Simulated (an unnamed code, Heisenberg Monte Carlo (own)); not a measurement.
# From J_ij to an ordering temperature, by hand: MnSe in P6_3/mmc, not its usual structure

Given the computed couplings of MnSe in P6_3/mmc, not its usual structure, work out by hand what they imply, and check the program's own numbers.

Calculated with the unnamed code; PBEsol with U = 4 eV on Mn d; plane-wave spin-polarised DFT, collinear, PAW, exchange couplings from one run's states; PAW set soft_1.

In doubt: warnings of the run leave room for a lower electronic state (unnamed code), so energies may not be the lowest and differences between runs may mislead; couplings from runs with rigid moments are approximate, which bears on exchange couplings and what follows from them.

### 1. Starting point

The structure is hexagonal, space group P6_3/mmc (No. 194). Conventional cell: a = 3.859 Å, b = 3.859 Å, c = 5.972 Å, α = 90.00°, β = 90.00°, γ = 120.00°. Nearest to Mn lie 6 Se at 2.68 Å and 2 Mn at 2.99 Å. Nearest to Se lie 6 Mn at 2.68 Å. Farther neighbours and most contacts between anions are not listed.

As a file:

```cif
data_structure
_symmetry_space_group_name_H-M 'P6_3/mmc'
_symmetry_Int_Tables_number 194
_cell_length_a 3.8594
_cell_length_b 3.8594
_cell_length_c 5.9724
_cell_angle_alpha 90.000
_cell_angle_beta 90.000
_cell_angle_gamma 120.000
_cell_volume 77.04
loop_
_atom_site_label
_atom_site_type_symbol
_atom_site_symmetry_multiplicity
_atom_site_Wyckoff_symbol
_atom_site_fract_x
_atom_site_fract_y
_atom_site_fract_z
_atom_site_occupancy
Mn1 Mn 2 a 0.00000 0.00000 0.00000 1
Se1 Se 2 d 0.66667 0.33333 0.25000 1
```

### 2. Given

Contents of input.yaml:

```yaml
crystal:
  lattice:
    - [3.8593697997, 0.0, 0.0]
    - [-1.9296848998, 3.3423122891, 0.0]
    - [0.0, 0.0, 5.972411]
  atoms:
    - { symbol: Mn, position: [0.0, 0.0, 0.0], spin: 4.4 }
    - { symbol: Mn, position: [0.0, 0.0, 0.5], spin: -4.4 }
    - { symbol: Se, position: [0.66666667, 0.33333333, 0.25] }
    - { symbol: Se, position: [0.33333333, 0.66666667, 0.75] }
magnetization:
  spin_polarized: true
kpoints:
  mp_grid: { grid: [8, 8, 6] }
  band_path:
    path:
      - [0.0, 0.0, 0.0]
      - [0.5, 0.0, 0.0]
      - [0.3333333333, 0.3333333333, 0.0]
      - [0.0, 0.0, 0.0]
      - [0.0, 0.0, 0.5]
      - [0.5, 0.0, 0.5]
      - [0.3333333333, 0.3333333333, 0.5]
    npoints: 11
hamiltonian:
  xc: pbesol
  hubbard:
    sites: [{ species: Mn, l: d, u_eff: 4.0, starting_ns: occupation_matrices }]
    projectors: ortho-atomic
  pseudopotentials: { kind: paw, paw: { folder: soft_1 }, xc_functional: pbe }
scf:
  occupations: { method: fermi_dirac, width: 0.05 }
  lower_state_search: "off"
output:
  write_bands: true
  eigenstates:
    nscf_kmesh: { grid: [8, 8, 6] }
    top_band: c62
    exchange_couplings: { magnetic: [{ species: Mn }] }
checkpoint:
  read: ground.run
```

Run with:

```bash
$ dft run input.yaml --threads 4 --pin off --max-ram 8192MiB --backend cpu --events-out ev --progress --plain --runs-dir out
```

Numbers of over 12 decimals in the logs are rounded to 6 here.

What it wrote:

```text
[...]
k-point 1 ↑: bands = [... 27 lower, 9.3919, 9.8601, 10.2815, 10.2815, 12.9946, 13.5314, 13.5314, 13.8149, ... 8 higher]
  k-point 2 ↑: bands = [... 27 lower, 9.1096, 9.1096, 10.6482, 10.6482, 12.7817, 13.4568, 13.4568, 14.4155, ... 8 higher]
  k-point 49 ↓: bands = [... 27 lower, 7.2094, 7.2131, 9.8965, 10.1134, 13.3847, 13.9222, 14.0282, 14.2491, ... 8 higher]
Occupation matrices written to <dir>
[key lines of the parts left out:]
SCF converged after 12 iterations
Magnetization: 0.0000 μB (31.0000 up, 31.0000 down)
Free energy (F): -18585.275812 eV
Fermi energy:    11.632590 eV
```

It took 3.3 min on 4 threads of Arm Neoverse V2, shared host; peak memory 1.9 GiB.

This run about the antiferromagnetic state, at constrained moments, gave the couplings below. The convention is E = −Σ J_ij e_i·e_j over ordered pairs of unit vectors, so every pair counts twice and J > 0 favours parallel moments. The Mn atoms that carry the moments see the same couplings, so one of them stands for all; s is +1 for neighbours whose moment is parallel in this state and −1 for opposed ones.

```
distance (Å)  neighbours z   s  J (meV)
        2.99             2  -1    -15.3
        3.86             6  +1  -0.0604
        4.88            12  -1    -2.29
```

Shells beyond 4.88 Å are left out: from this cut on the running sum stays, over the next shells, within 2.5 % of the sum out to 11.8 Å, so closeness to the program's value is partly built in; the exercise shows the formula.

### 3. The molecular field

Replace the neighbours of one spin by their thermal mean, ⟨e_j⟩ = s_j m ẑ. Since each pair enters the energy twice, the spin feels E = −h e_z with h = 2 J₀ m and J₀ = Σ z s J. A classical unit vector in this field has m = L(h/k_BT), and the Langevin function starts as L(x) ≈ x/3. A solution with m ≠ 0 first appears where 2 J₀/(3 k_BT) = 1.

| distance (Å) | z × s × J | term (meV) | running J₀ (meV) | 2 J₀/3k_B (K) |
| --- | --- | --- | --- | --- |
| 2.99 | 2 × (-1) × (-15.3) | 30.6 | 30.6 | 237 |
| 3.86 | 6 × (+1) × (-0.0604) | -0.362 | 30.2 | 234 |
| 4.88 | 12 × (-1) × (-2.29) | 27.5 | 57.7 | 447 |

With k_B = 0.08617 meV/K: T = 2 × 57.72 / (3 × 0.08617) = 447 K. The program, summing all shells, gives 438 K.

### 4. Energies of other orders

The energy of a collinear order is −Σ z s J a spin, with the signs s of that order. Summed by program over every pair out to 11.8 Å, against the free energies of self-consistent runs at a smearing of 0.05 eV (meV a magnetic atom, above «antiferro +−»; q in fractions of the reciprocal vectors of the smallest cell):

| typed order | from the couplings | self-consistent | largest moment (μB) |
| --- | --- | --- | --- |
| antiferro q=(0,1/2,0) +−−+ | 33.3 | 35.2 | 4.42 |
| antiferro q=(0,1/2,1/2) +−+− | 58.2 | 56.8 | 4.42 |
| antiferro q=(0,1/2,0) +−+− | 78.7 | 77.9 | 4.41 |
| ferro ++ | 122 | 136 | 4.50 |

### 5. Outcome

```
J₀ from the table                     : 57.7 meV
mean-field temperature by hand        : 447 K
mean-field temperature of the program : 438 K
```

In words: The table gives J₀ = 57.7 meV and a mean-field temperature of 447 K, 2.0 % from the program's value. Summed by distance, the neighbours at 2.99 Å support the order most, with 30.6 meV. The couplings miss the energies of the other orders by up to 11 %; leaving out the last 1 Å of pairs moves the sums by up to 0.498 meV. Fluctuations lower the estimate: 302 K by Tyablikov, 301 K by Monte Carlo (own code), smoothed heat-capacity peak and 330 K by its susceptibility peak, against 438 K in mean field.

What this leaves open: In sibling runs with other settings (the kind of rotation, the Hubbard U and strain; 1 of 12 at rigid moments) the mean-field temperature, where this order stays the lowest by its couplings, runs from 267 to 835 K. This exercise is set only for crystals whose listed pairs give the program's mean-field value within 4 %, so that agreement is no test of the method. Temperatures are for classical spins of fixed length. The cell is a computed entry of a database, at its computed volume; whether it is the phase that this substance takes at low temperature was not checked, so the results belong to this structure alone. The program's own search for lower states was off in the run that this rests on.

[Logs and program files are shortened in this print: banners, set-up blocks, solver, clock and traceback lines can be left out without a mark of their own.]

[Logs are printed without paths, hosts, clocks, repeated set-up lines and the standing remarks that a program may print on its own settings, such as how far it seeks lower states.]

[Hosts, paths, dates, database ids (printed as entryN), source tags and the programs' standing remarks are cut or masked in the printed files.]

[Where a cell is said to come from a database of computed structures, the database is the Materials Project.]
